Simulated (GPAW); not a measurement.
CdCl2 (R-3m), Cl K edge of atom 2, with 3 Cd at 2.66 Å (pyramidal, site symmetry 3m). Method: GPAW, LDA, full core hole (charged cell), 12-atom cell with 7.3 Å between holes, 4×4×4 k points, dipole transitions, Gaussian full width 0.9 eV up to 4 eV, rising linearly to 3.5 eV at 25 eV.

```
Cd Cl
1.0
     1.92500    1.11140    5.82000
    -1.92500    1.11140    5.82000
     0.00000   -2.22280    5.82000
Cd Cl
1 2
Direct
  0.00000 0.00000 0.00000
  0.75000 0.75000 0.75000
  0.25000 0.25000 0.25000
```

Energy from the lowest empty level; a common scale on which the isotropic spectrum has a mean of 1 over the first 20 eV.

| E (eV) | curve 1 | curve 2 |
| --- | --- | --- |
| -2.0 | 0.00 | 0.00 |
| -1.0 | 0.00 | 0.00 |
| 0.0 | 0.11 | 0.03 |
| 1.0 | 1.48 | 1.49 |
| 2.0 | 0.49 | 1.44 |
| 3.0 | 0.12 | 0.05 |
| 4.0 | 0.97 | 0.58 |
| 5.0 | 0.84 | 1.48 |
| 6.0 | 1.07 | 2.22 |
| 7.0 | 2.48 | 1.62 |
| 8.0 | 1.54 | 0.66 |
| 9.0 | 0.57 | 0.44 |
| 10.0 | 0.53 | 0.38 |
| 11.0 | 0.61 | 0.43 |
| 12.0 | 0.60 | 0.59 |
| 13.0 | 0.63 | 0.76 |
| 14.0 | 0.73 | 0.90 |
| 15.0 | 0.88 | 1.11 |
| 16.0 | 1.18 | 1.38 |
| 17.0 | 1.42 | 1.50 |
| 18.0 | 1.44 | 1.33 |
| 19.0 | 1.25 | 1.11 |
| 20.0 | 1.06 | 1.01 |
| 21.0 | 1.04 | 1.00 |
| 22.0 | 1.10 | 1.00 |
| 23.0 | 1.09 | 0.99 |
| 24.0 | 1.04 | 1.02 |
| 25.0 | 1.00 | 1.14 |
| 26.0 | 1.01 | 1.29 |
| 27.0 | 1.08 | 1.39 |
| 28.0 | 1.17 | 1.40 |
| 29.0 | 1.26 | 1.33 |
| 30.0 | 1.35 | 1.22 |
| 31.0 | 1.36 | 1.12 |
| 32.0 | 1.29 | 1.06 |

The database entry behind the starting cell has ideal inner coordinates that were not refined, so it need not match the best structure at ambient conditions.

Q: The curves are for the electric vector along different Cartesian axes of the cell as given, averaged over the symmetry-equivalent atoms. Which is which?

Curve 1: along z (c), main maxima 1.3 eV (1.78), 7.2 eV (2.57) and 17.6 eV (1.46). Curve 2: along x (⊥ c) (the other in-plane axis gives the same curve within 3 %), main maxima 1.5 eV (2.80), 5.9 eV (2.23) and 16.9 eV (1.51). A K edge sees empty p states on the absorber. Each direction probes the empty orbitals that point along it. The mesh is coarse (0.25 Å⁻¹ between points), so small maxima may be mesh ripples. Lifetime broadening is put in by hand, and intensities beyond about 20 eV depend on it and on the partial waves.

Measured cost of the runs behind these results (GPAW, LDA, CdCl2, cutoff 430 eV), all on 4 MPI ranks of Arm Neoverse V2, shared host:

| run | atoms | k-mesh | spectrum's k-mesh | empty bands | core hole | wall time |
| --- | --- | --- | --- | --- | --- | --- |
| SCF | 3 | 8×8×8 | – | – | – | 30 s |
| core-level spectrum | 12 | 3×3×3 | 4×4×4 | 180 | FCH | 5.1 min |

[Banner, clock and machine lines of the logs are left out without a mark of their own.]

[Logs are printed without paths, hosts, clocks, repeated set-up lines and the standing remarks that a program may print on its own settings, such as how far it seeks lower states.]

[Hosts, paths, dates, database ids (printed as entryN), source tags and the programs' standing remarks are cut or masked in the printed files.]

[Lists of maxima count a maximum above −3 eV only where it reaches 4 % of the highest in the window and stands out from its surroundings by 2 % of it (1.5 % where it reaches 55 %); shoulders and weaker maxima are passed over, and of the rest the first, up to two pre-edge ones and the few strongest are named.]
